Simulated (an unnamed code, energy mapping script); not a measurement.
# Spin model of EuNiGe3 from collinear orders

Aim: the exchange couplings of EuNiGe3 from the energies of a few collinear orders, and the ordering temperature that they give.

Main program and level: unnamed code; PBE with U = 6 eV on Eu f, ortho-atomic projectors; plane waves, U on orthogonalised atomic orbitals unless named otherwise, collinear spin, no spin–orbit coupling.

**What experiment says.**

“Antiferromagnetism in EuNiGe3” (2012, arxiv:1211.3705) reports for EuNiGe3, BaNiSn3-type tetragonal, by heat capacity (polycrystalline sintered pellet): ordering temperature (Neel temperature) 13.6 K.

Report form: the programs' logs are mostly left out.

## Step 1: The structure

The structure is tetragonal, space group I4mm (No. 107). Conventional cell: a = 4.332 Å, b = 4.332 Å, c = 9.813 Å, α = 90.00°, β = 90.00°, γ = 90.00°. Eu has 12 Ge at 3.17 to 3.30 Å and 5 Ni at 3.38 to 3.42 Å nearest. Nearest to Ni lie 5 Ge at 2.33 to 2.37 Å and 5 Eu at 3.38 to 3.42 Å. Nearest to Ge lie 2 Ni at 2.37 Å and 6 Ge at 2.70 to 3.06 Å and 4 Eu at 3.24 to 3.30 Å. Ge has 1 Ni at 2.33 Å and 4 Ge at 2.70 Å and 4 Eu at 3.17 Å nearest. Farther neighbours are not listed.

The cell comes from a database of computed structures, and need not be the one that the compound takes in experiment.

The U corrects the self-interaction that lets semilocal functionals spread d and f electrons too far. Its value here is typed, not computed.

## Step 2: A first run with parallel moments

One run in the crystal's own cell, under PBE with U = 5.4 eV on Eu f and U = 5.4 eV on Ni d, ortho-atomic projectors, shows which elements keep a moment. Transition or f elements with 0.3 μB or more enter the spin model; moments induced on other atoms do not.

input.yaml

```yaml
crystal:
  lattice:
    - [-2.16576158, 2.16576158, 4.90647987]
    - [2.16576158, -2.16576158, 4.90647987]
    - [2.16576158, 2.16576158, -4.90647987]
  atoms:
    - { symbol: Eu, position: [0.00163299, 0.00163299, 0.0], spin: 7.0 }
    - { symbol: Ni, position: [0.34593768, 0.34593768, 0.0], spin: 1.0 }
    - { symbol: Ge, position: [0.24737291, 0.74737291, 0.5] }
    - { symbol: Ge, position: [0.74737291, 0.24737291, 0.5] }
    - { symbol: Ge, position: [0.58318451, 0.58318451, 0.0] }
magnetization:
  spin_polarized: true
kpoints:
  mp_grid: { grid: [10, 10, 10] }
hamiltonian:
  xc: pbe
  hubbard:
    sites:
      - { species: Eu, l: f, u_eff: 5.4 }
      - { species: Ni, l: d, u_eff: 5.4 }
    projectors: ortho-atomic
scf:
  occupations: { method: fermi_dirac, width: 0.1 }
output:
  eigenvalues: true
```

On the command line:

```bash
$ dft run input.yaml --threads 4 --pin off --max-ram 8192MiB --backend cpu --events-out ev --progress --plain --runs-dir out
```

Run time: 66 s. Hardware: 4 threads of Arm Neoverse V1, shared host; peak memory 1.1 GiB.

Spin moment in the sphere by atom:

| atom | spin moment in the sphere (μB) |
| --- | --- |
| Eu1 | 6.87 |
| Ni2 | -0.02 |
| Ge3 | -0.01 |
| Ge4 | -0.01 |
| Ge5 | -0.01 |

The run ends ferromagnetic; Eu carries the moments.

## Step 3: A run to fix the orbital filling

A corrected shell can settle in several orbital fillings. One parallel run, with an occupation width a fifth wider than the orders use, therefore is to supply the occupation matrices. All orders start from them.

input.yaml

```yaml
crystal:
  lattice:
    - [-2.16576158, 2.16576158, 4.90647987]
    - [2.16576158, -2.16576158, 4.90647987]
    - [2.16576158, 2.16576158, -4.90647987]
  atoms:
    - { symbol: Eu, position: [0.00163299, 0.00163299, 0.0], spin: 7.0 }
    - { symbol: Ni, position: [0.34593768, 0.34593768, 0.0] }
    - { symbol: Ge, position: [0.24737291, 0.74737291, 0.5] }
    - { symbol: Ge, position: [0.74737291, 0.24737291, 0.5] }
    - { symbol: Ge, position: [0.58318451, 0.58318451, 0.0] }
magnetization:
  spin_polarized: true
kpoints:
  mp_grid: { grid: [10, 10, 10] }
hamiltonian:
  xc: pbe
  hubbard:
    sites: [{ species: Eu, l: f, u_eff: 6.0 }]
    projectors: ortho-atomic
scf:
  occupations: { method: fermi_dirac, width: 0.12 }
output:
  eigenvalues: true
```

It took 1.7 min on 4 threads; peak memory 1.2 GiB.

Numbers from this step:

```
final state                       : ferromagnetic
electrons in the corrected shells : 6.935 e
largest moment                    : 6.885 μB
```

## Step 4: Parallel start in cell A (10 atoms)

Each cell gets its own parallel run on the same mesh, so that most of the mesh error cancels in the differences.

input.yaml

```yaml
crystal:
  lattice:
    - [4.33152316, 0.0, 0.0]
    - [2.16576158, -2.16576158, -4.90647987]
    - [2.16576158, 6.49728474, -4.90647987]
  atoms:
    - { symbol: Eu, position: [0.00163299, 0.997550515, 0.999183505], spin: 7.0 }
    - { symbol: Eu, position: [0.00163299, 0.497550515, 0.499183505], spin: 7.0 }
    - { symbol: Ni, position: [0.34593768, 0.48109348, 0.82703116] }
    - { symbol: Ni, position: [0.34593768, 0.98109348, 0.32703116] }
    - { symbol: Ge, position: [0.74737291, 0.628940635, 0.876313545] }
    - { symbol: Ge, position: [0.74737291, 0.128940635, 0.376313545] }
    - { symbol: Ge, position: [0.24737291, 0.378940635, 0.126313545] }
    - { symbol: Ge, position: [0.24737291, 0.878940635, 0.626313545] }
    - { symbol: Ge, position: [0.58318451, 0.125223235, 0.708407745] }
    - { symbol: Ge, position: [0.58318451, 0.625223235, 0.208407745] }
magnetization:
  spin_polarized: true
kpoints:
  mp_grid: { grid: [8, 8, 8] }
hamiltonian:
  xc: pbe
  hubbard:
    sites:
      - { species: Eu, l: f, u_eff: 6.0 }
      - { site: 0, l: f, u_eff: 6.0, starting_ns: [{ spin: up, occupation_matrix: eu1_major }, { spin: down, occupation_matrix: eu1_minor }] }
      - { site: 1, l: f, u_eff: 6.0, starting_ns: [{ spin: up, occupation_matrix: eu1_major }, { spin: down, occupation_matrix: eu1_minor }] }
    projectors: ortho-atomic
    occupation_matrices:
      eu1_major:
        matrix:
          - [0.991, 0.0, 0.0, 0.0, 0.0, 0.0, 0.0]
          - [0.0, 0.989, 0.0, 0.0, 0.0, -0.004, 0.0]
          - [0.0, 0.0, 0.989, 0.0, 0.0, 0.0, 0.004]
          - [0.0, 0.0, 0.0, 0.99, 0.0, 0.0, 0.0]
          - [0.0, 0.0, 0.0, 0.0, 0.986, 0.0, 0.0]
          - [0.0, -0.004, 0.0, 0.0, 0.0, 0.989, 0.0]
          - [0.0, 0.0, 0.004, 0.0, 0.0, 0.0, 0.989]
      eu1_minor:
        matrix:
          - [0.002, 0.0, 0.0, 0.0, 0.0, 0.0, 0.0]
          - [0.0, 0.002, 0.0, 0.0, 0.0, 0.0, 0.0]
          - [0.0, 0.0, 0.002, 0.0, 0.0, 0.0, 0.0]
          - [0.0, 0.0, 0.0, 0.003, 0.0, 0.0, 0.0]
          - [0.0, 0.0, 0.0, 0.0, 0.002, 0.0, 0.0]
          - [0.0, 0.0, 0.0, 0.0, 0.0, 0.002, 0.0]
          - [0.0, 0.0, 0.0, 0.0, 0.0, 0.0, 0.002]
scf:
  occupations: { method: fermi_dirac, width: 0.1 }
output:
  eigenvalues: true
  write_density: true
  write_potential: true
  elf: true
  volumetric_format: npy
```

It took 7 min on 4 threads; peak memory 4.2 GiB.

Spin moment in the sphere by atom:

| atom | spin moment in the sphere (μB) |
| --- | --- |
| Eu1 | 6.89 |
| Eu2 | 6.89 |
| Ni3 | -0.03 |
| Ni4 | -0.03 |
| Ge5 | -0.01 |
| Ge6 | -0.01 |
| Ge7 | -0.01 |
| Ge8 | -0.01 |
| Ge9 | -0.01 |
| Ge10 | -0.01 |

The run ends ferromagnetic.

Spin density in the ac plane at fractional y = 0.481, with atoms of Eu and Ni within 0.2 Å of it.

Ten even steps from '0' (0 e/Å³) to '9' (14 e/Å³), each cell a mean:
```
00000000000000
00000000000000
00000000000000
00000000000000
00000000000000
00000000000000
00000000000000
00000000000000
00000000000000
00000000000000
41000000000013
95100000000016
64100000000003
11000000000000
00000000000000
00000000000000
00000000000000
00000000000000
00000000000000
00000000000000
00000000000000
00000000000000
00000000000000
00000000000000
```
Columns run along a (4.3 Å), rows up along c (8.4 Å). Atoms in or near the plane, at fractional coordinates: Eu at (0.00, 0.50), Ni at (0.35, 0.83).

ELF in the ac plane at fractional y = 0.481, with atoms of Eu and Ni within 0.2 Å of it. It is the smooth field of the valence electrons, not physical close to the nuclei.

Ten even steps from '0' (0.05) to '9' (0.77), each cell a mean:
```
44444444444444
53222223554445
63234422465445
63247742366556
63136752246666
54223332135555
22222111232211
00122222220000
42012333200245
98410121102699
79940000003897
05972000003894
36982001001697
99962012210279
77630135542014
11100256665200
11112455555532
55555554444555
65566664444566
54445665444566
43223455544555
44223444444444
44444443333333
45555543334333
```
Columns run along a (4.3 Å), rows up along c (8.4 Å). Atoms in or near the plane, at fractional coordinates: Eu at (0.00, 0.50), Ni at (0.35, 0.83).

## Step 5: Compensated +− start in cell A (10 atoms)

This order reverses 2 of the 4 neighbours at 4.33 Å, 4 of the 8 neighbours at 5.78 Å and 4 of the 4 neighbours at 6.13 Å, counted for an average magnetic atom.

input.yaml, as its differences from that of step 4:

```diff
@@ -7,3 +7,3 @@
     - { symbol: Eu, position: [0.00163299, 0.997550515, 0.999183505], spin: 7.0 }
-    - { symbol: Eu, position: [0.00163299, 0.497550515, 0.499183505], spin: 7.0 }
+    - { symbol: Eu, position: [0.00163299, 0.497550515, 0.499183505], spin: -7.0 }
     - { symbol: Ni, position: [0.34593768, 0.48109348, 0.82703116] }
@@ -26,3 +26,3 @@
       - { site: 0, l: f, u_eff: 6.0, starting_ns: [{ spin: up, occupation_matrix: eu1_major }, { spin: down, occupation_matrix: eu1_minor }] }
-      - { site: 1, l: f, u_eff: 6.0, starting_ns: [{ spin: up, occupation_matrix: eu1_major }, { spin: down, occupation_matrix: eu1_minor }] }
+      - { site: 1, l: f, u_eff: 6.0, starting_ns: [{ spin: up, occupation_matrix: eu1_minor }, { spin: down, occupation_matrix: eu1_major }] }
     projectors: ortho-atomic
```

Wall time 3.4 min (4 threads); peak memory 3.8 GiB.

Spin moment in the sphere by atom:

| atom | spin moment in the sphere (μB) |
| --- | --- |
| Eu1 | 6.89 |
| Eu2 | -6.89 |
| Ni3 | 0.00 |
| Ni4 | 0.00 |
| Ge5 | 0.00 |
| Ge6 | 0.00 |
| Ge7 | 0.00 |
| Ge8 | 0.00 |
| Ge9 | 0.00 |
| Ge10 | 0.00 |

The run ends antiferromagnetic, 0.40 meV a magnetic atom below the parallel order of its cell (energies taken at zero occupation width, not the printed F).

Spin density in the ac plane at fractional y = 0.481, with atoms of Eu and Ni within 0.2 Å of it.

Ten even steps from '_' (-14 e/Å³) to '@' (0 e/Å³), each cell a mean:
```
@@@@@@@@@@@@@@@@@@@@@@@@@@@@
@@@@@@@@@@@@@@@@@@@@@@@@@@@@
@@@@@@@@@@@@@@@@@@@@@@@@@@@@
@@@@@@@@@@@@@@@@@@@@@@@@@@@@
@@@@@@@@@@@@@@@@@@@@@@@@@@@@
@@@@@@@@@@@@@@@@@@@@@@@@@@@@
@@@@@@@@@@@@@@@@@@@@@@@@@@@@
@@@@@@@@@@@@@@@@@@@@@@@@@@@@
@@@@@@@@@@@@@@@@@@@@@@@@@@@@
@@@@@@@@@@@@@@@@@@@@@@@@@@@@
++%%@@@@@@@@@@@@@@@@@@@@%%**
__==@@@@@@@@@@@@@@@@@@@@%%--
--++%%@@@@@@@@@@@@@@@@@@@@**
%%%%@@@@@@@@@@@@@@@@@@@@@@@@
@@@@@@@@@@@@@@@@@@@@@@@@@@@@
@@@@@@@@@@@@@@@@@@@@@@@@@@@@
@@@@@@@@@@@@@@@@@@@@@@@@@@@@
@@@@@@@@@@@@@@@@@@@@@@@@@@@@
@@@@@@@@@@@@@@@@@@@@@@@@@@@@
@@@@@@@@@@@@@@@@@@@@@@@@@@@@
@@@@@@@@@@@@@@@@@@@@@@@@@@@@
@@@@@@@@@@@@@@@@@@@@@@@@@@@@
@@@@@@@@@@@@@@@@@@@@@@@@@@@@
@@@@@@@@@@@@@@@@@@@@@@@@@@@@
```
Columns run along a (4.3 Å), rows up along c (8.4 Å). Atoms in or near the plane, at fractional coordinates: Eu at (0.00, 0.50), Ni at (0.35, 0.83).

ELF in the ac plane at fractional y = 0.481, with atoms of Eu and Ni within 0.2 Å of it. It is the smooth field of the valence electrons, not physical close to the nuclei.

Values, 24 rows by 14 columns, each cell a mean:
```
0.40 0.36 0.35 0.35 0.35 0.35 0.35 0.38 0.41 0.38 0.36 0.36 0.37 0.41
0.46 0.32 0.21 0.22 0.23 0.22 0.21 0.33 0.46 0.44 0.39 0.37 0.39 0.44
0.49 0.31 0.21 0.29 0.38 0.35 0.26 0.23 0.40 0.49 0.44 0.40 0.41 0.46
0.52 0.31 0.21 0.36 0.58 0.59 0.39 0.22 0.28 0.50 0.50 0.45 0.45 0.49
0.52 0.33 0.19 0.30 0.50 0.58 0.43 0.24 0.21 0.41 0.54 0.53 0.52 0.54
0.43 0.35 0.22 0.21 0.28 0.32 0.30 0.21 0.20 0.31 0.42 0.46 0.47 0.47
0.21 0.25 0.26 0.23 0.20 0.19 0.19 0.20 0.23 0.28 0.25 0.21 0.18 0.18
0.10 0.11 0.17 0.24 0.26 0.24 0.24 0.26 0.27 0.21 0.12 0.09 0.10 0.11
0.37 0.23 0.11 0.13 0.21 0.28 0.29 0.28 0.22 0.12 0.10 0.21 0.37 0.44
0.75 0.66 0.39 0.14 0.09 0.16 0.21 0.20 0.13 0.08 0.20 0.52 0.72 0.76
0.56 0.73 0.71 0.39 0.10 0.07 0.11 0.11 0.07 0.07 0.30 0.67 0.77 0.63
0.08 0.45 0.77 0.59 0.20 0.05 0.07 0.09 0.07 0.06 0.28 0.66 0.74 0.37
0.32 0.52 0.77 0.64 0.26 0.07 0.09 0.14 0.11 0.07 0.16 0.51 0.75 0.63
0.76 0.77 0.75 0.56 0.21 0.09 0.16 0.26 0.26 0.16 0.10 0.23 0.58 0.75
0.57 0.60 0.51 0.28 0.11 0.14 0.29 0.44 0.46 0.38 0.22 0.11 0.19 0.40
0.14 0.16 0.14 0.10 0.11 0.25 0.42 0.50 0.51 0.50 0.43 0.27 0.13 0.10
0.17 0.17 0.17 0.18 0.23 0.36 0.44 0.44 0.43 0.43 0.44 0.42 0.31 0.21
0.42 0.44 0.44 0.43 0.42 0.45 0.45 0.40 0.38 0.37 0.39 0.43 0.45 0.42
0.52 0.48 0.47 0.49 0.52 0.53 0.49 0.40 0.36 0.35 0.37 0.41 0.50 0.53
0.45 0.40 0.36 0.38 0.43 0.50 0.53 0.45 0.39 0.37 0.38 0.42 0.51 0.54
0.40 0.34 0.23 0.23 0.33 0.41 0.46 0.46 0.43 0.40 0.41 0.43 0.46 0.47
0.37 0.34 0.24 0.21 0.29 0.36 0.38 0.36 0.35 0.38 0.39 0.37 0.35 0.38
0.36 0.38 0.37 0.35 0.37 0.38 0.37 0.31 0.28 0.31 0.33 0.31 0.28 0.29
0.35 0.41 0.45 0.46 0.46 0.45 0.41 0.33 0.31 0.34 0.34 0.34 0.33 0.31
```
Columns run along a (4.3 Å), rows up along c (8.4 Å). Atoms in or near the plane, at fractional coordinates: Eu at (0.00, 0.50), Ni at (0.35, 0.83).

## Step 6: Order 3: parallel, cell B of 10 atoms

A new cell needs its own zero of energy.

This run holds the same structure in another cell (b 5.784 → 4.332 Å, c 8.425 → 9.813 Å, α 72.5 → 90.0°, β 75.1 → 90.0°, γ 68.0 → 90.0°).

input.yaml

```yaml
crystal:
  lattice:
    - [0.0, -4.33152316, 0.0]
    - [-4.33152316, 0.0, 0.0]
    - [0.0, 0.0, -9.81295974]
  atoms:
    - { symbol: Eu, position: [0.5, 0.5, 0.49836701], spin: 7.0 }
    - { symbol: Eu, position: [0.0, 0.0, 0.99836701], spin: 7.0 }
    - { symbol: Ni, position: [0.5, 0.5, 0.15406232] }
    - { symbol: Ni, position: [0.0, 0.0, 0.65406232] }
    - { symbol: Ge, position: [0.5, 0.0, 0.25262709] }
    - { symbol: Ge, position: [0.0, 0.5, 0.75262709] }
    - { symbol: Ge, position: [0.0, 0.5, 0.25262709] }
    - { symbol: Ge, position: [0.5, 0.0, 0.75262709] }
    - { symbol: Ge, position: [0.5, 0.5, 0.91681549] }
    - { symbol: Ge, position: [0.0, 0.0, 0.41681549] }
magnetization:
  spin_polarized: true
kpoints:
  mp_grid: { grid: [7, 7, 3] }
hamiltonian:
  xc: pbe
  hubbard:
    sites:
      - { species: Eu, l: f, u_eff: 6.0 }
      - { site: 0, l: f, u_eff: 6.0, starting_ns: [{ spin: up, occupation_matrix: eu1_major }, { spin: down, occupation_matrix: eu1_minor }] }
      - { site: 1, l: f, u_eff: 6.0, starting_ns: [{ spin: up, occupation_matrix: eu1_major }, { spin: down, occupation_matrix: eu1_minor }] }
    projectors: ortho-atomic
    occupation_matrices:
      eu1_major:
        matrix:
          - [0.991, 0.0, 0.0, 0.0, 0.0, 0.0, 0.0]
          - [0.0, 0.989, 0.0, 0.0, 0.0, -0.004, 0.0]
          - [0.0, 0.0, 0.989, 0.0, 0.0, 0.0, 0.004]
          - [0.0, 0.0, 0.0, 0.99, 0.0, 0.0, 0.0]
          - [0.0, 0.0, 0.0, 0.0, 0.986, 0.0, 0.0]
          - [0.0, -0.004, 0.0, 0.0, 0.0, 0.989, 0.0]
          - [0.0, 0.0, 0.004, 0.0, 0.0, 0.0, 0.989]
      eu1_minor:
        matrix:
          - [0.002, 0.0, 0.0, 0.0, 0.0, 0.0, 0.0]
          - [0.0, 0.002, 0.0, 0.0, 0.0, 0.0, 0.0]
          - [0.0, 0.0, 0.002, 0.0, 0.0, 0.0, 0.0]
          - [0.0, 0.0, 0.0, 0.003, 0.0, 0.0, 0.0]
          - [0.0, 0.0, 0.0, 0.0, 0.002, 0.0, 0.0]
          - [0.0, 0.0, 0.0, 0.0, 0.0, 0.002, 0.0]
          - [0.0, 0.0, 0.0, 0.0, 0.0, 0.0, 0.002]
scf:
  occupations: { method: fermi_dirac, width: 0.1 }
output:
  eigenvalues: true
```

Run time: 60 s. Hardware: 4 threads; peak memory 1.1 GiB; 3.5 min of CPU time.

The run ends ferromagnetic. For each magnetic atom its energy differs from the parallel run of the first cell by 1.28 meV, an error that one common reference would have brought in.

## Step 7: Order 4: compensated +−, cell B of 10 atoms

This order reverses 0 of the 4 neighbours at 4.33 Å, 8 of the 8 neighbours at 5.78 Å and 0 of the 4 neighbours at 6.13 Å, counted for an average magnetic atom.

input.yaml, as its differences from that of step 6:

```diff
@@ -7,3 +7,3 @@
     - { symbol: Eu, position: [0.5, 0.5, 0.49836701], spin: 7.0 }
-    - { symbol: Eu, position: [0.0, 0.0, 0.99836701], spin: 7.0 }
+    - { symbol: Eu, position: [0.0, 0.0, 0.99836701], spin: -7.0 }
     - { symbol: Ni, position: [0.5, 0.5, 0.15406232] }
@@ -26,3 +26,3 @@
       - { site: 0, l: f, u_eff: 6.0, starting_ns: [{ spin: up, occupation_matrix: eu1_major }, { spin: down, occupation_matrix: eu1_minor }] }
-      - { site: 1, l: f, u_eff: 6.0, starting_ns: [{ spin: up, occupation_matrix: eu1_major }, { spin: down, occupation_matrix: eu1_minor }] }
+      - { site: 1, l: f, u_eff: 6.0, starting_ns: [{ spin: up, occupation_matrix: eu1_minor }, { spin: down, occupation_matrix: eu1_major }] }
     projectors: ortho-atomic
```

Elapsed: 27 s, on 4 threads; peak memory 1 GiB; 1.8 min of CPU time.

The run ends antiferromagnetic, 1.30 meV a magnetic atom below the parallel order of its cell (energies taken at zero occupation width, not the printed F).

## Step 8: Run 5 (parallel; cell C, 10 atoms)

This run holds the same structure in another cell (a 4.332 → 5.784 Å, b 4.332 → 5.784 Å, c 9.813 → 6.126 Å, γ 90.0 → 116.1°).

input.yaml

```yaml
crystal:
  lattice:
    - [2.16576158, -2.16576158, -4.90647987]
    - [2.16576158, -2.16576158, 4.90647987]
    - [-4.33152316, -4.33152316, 0.0]
  atoms:
    - { symbol: Eu, position: [0.49836701, 0.50163299, 0.5], spin: 7.0 }
    - { symbol: Eu, position: [0.99836701, 0.00163299, 0.0], spin: 7.0 }
    - { symbol: Ni, position: [0.15406232, 0.84593768, 0.5] }
    - { symbol: Ni, position: [0.65406232, 0.34593768, 0.0] }
    - { symbol: Ge, position: [0.50262709, 0.99737291, 0.25] }
    - { symbol: Ge, position: [0.00262709, 0.49737291, 0.75] }
    - { symbol: Ge, position: [0.00262709, 0.49737291, 0.25] }
    - { symbol: Ge, position: [0.50262709, 0.99737291, 0.75] }
    - { symbol: Ge, position: [0.91681549, 0.08318451, 0.5] }
    - { symbol: Ge, position: [0.41681549, 0.58318451, 0.0] }
magnetization:
  spin_polarized: true
kpoints:
  mp_grid: { grid: [6, 6, 5] }
hamiltonian:
  xc: pbe
  hubbard:
    sites:
      - { species: Eu, l: f, u_eff: 6.0 }
      - { site: 0, l: f, u_eff: 6.0, starting_ns: [{ spin: up, occupation_matrix: eu1_major }, { spin: down, occupation_matrix: eu1_minor }] }
      - { site: 1, l: f, u_eff: 6.0, starting_ns: [{ spin: up, occupation_matrix: eu1_major }, { spin: down, occupation_matrix: eu1_minor }] }
    projectors: ortho-atomic
    occupation_matrices:
      eu1_major:
        matrix:
          - [0.991, 0.0, 0.0, 0.0, 0.0, 0.0, 0.0]
          - [0.0, 0.989, 0.0, 0.0, 0.0, -0.004, 0.0]
          - [0.0, 0.0, 0.989, 0.0, 0.0, 0.0, 0.004]
          - [0.0, 0.0, 0.0, 0.99, 0.0, 0.0, 0.0]
          - [0.0, 0.0, 0.0, 0.0, 0.986, 0.0, 0.0]
          - [0.0, -0.004, 0.0, 0.0, 0.0, 0.989, 0.0]
          - [0.0, 0.0, 0.004, 0.0, 0.0, 0.0, 0.989]
      eu1_minor:
        matrix:
          - [0.002, 0.0, 0.0, 0.0, 0.0, 0.0, 0.0]
          - [0.0, 0.002, 0.0, 0.0, 0.0, 0.0, 0.0]
          - [0.0, 0.0, 0.002, 0.0, 0.0, 0.0, 0.0]
          - [0.0, 0.0, 0.0, 0.003, 0.0, 0.0, 0.0]
          - [0.0, 0.0, 0.0, 0.0, 0.002, 0.0, 0.0]
          - [0.0, 0.0, 0.0, 0.0, 0.0, 0.002, 0.0]
          - [0.0, 0.0, 0.0, 0.0, 0.0, 0.0, 0.002]
scf:
  occupations: { method: fermi_dirac, width: 0.1 }
output:
  eigenvalues: true
```

The job ended after 95 s (4 threads; peak memory 1.6 GiB).

The run ends ferromagnetic. For each magnetic atom its energy differs from the parallel run of the first cell by 2.41 meV, an error that one common reference would have brought in.

## Step 9: Run 6 (compensated +−; cell C, 10 atoms)

This order reverses 4 of the 4 neighbours at 4.33 Å, 4 of the 8 neighbours at 5.78 Å and 0 of the 4 neighbours at 6.13 Å, counted for an average magnetic atom.

input.yaml, as its differences from that of step 8:

```diff
@@ -7,3 +7,3 @@
     - { symbol: Eu, position: [0.49836701, 0.50163299, 0.5], spin: 7.0 }
-    - { symbol: Eu, position: [0.99836701, 0.00163299, 0.0], spin: 7.0 }
+    - { symbol: Eu, position: [0.99836701, 0.00163299, 0.0], spin: -7.0 }
     - { symbol: Ni, position: [0.15406232, 0.84593768, 0.5] }
@@ -26,3 +26,3 @@
       - { site: 0, l: f, u_eff: 6.0, starting_ns: [{ spin: up, occupation_matrix: eu1_major }, { spin: down, occupation_matrix: eu1_minor }] }
-      - { site: 1, l: f, u_eff: 6.0, starting_ns: [{ spin: up, occupation_matrix: eu1_major }, { spin: down, occupation_matrix: eu1_minor }] }
+      - { site: 1, l: f, u_eff: 6.0, starting_ns: [{ spin: up, occupation_matrix: eu1_minor }, { spin: down, occupation_matrix: eu1_major }] }
     projectors: ortho-atomic
```

Wall time 1.7 min (4 threads); peak memory 1.6 GiB; 6.7 min of CPU time.

The run ends antiferromagnetic, 0.67 meV a magnetic atom above the parallel order of its cell (energies taken at zero occupation width, not the printed F).

[end of part 1 of 2]

[Logs and program files are shortened in this print: banners, set-up blocks, solver, clock and traceback lines can be left out without a mark of their own.]

[Logs are printed without paths, hosts, clocks, repeated set-up lines and the standing remarks that a program may print on its own settings, such as how far it seeks lower states.]

[Hosts, paths, dates, database ids (printed as entryN), source tags and the programs' standing remarks are cut or masked in the printed files.]

[Where a cell is said to come from a database of computed structures, the database is the Materials Project.]
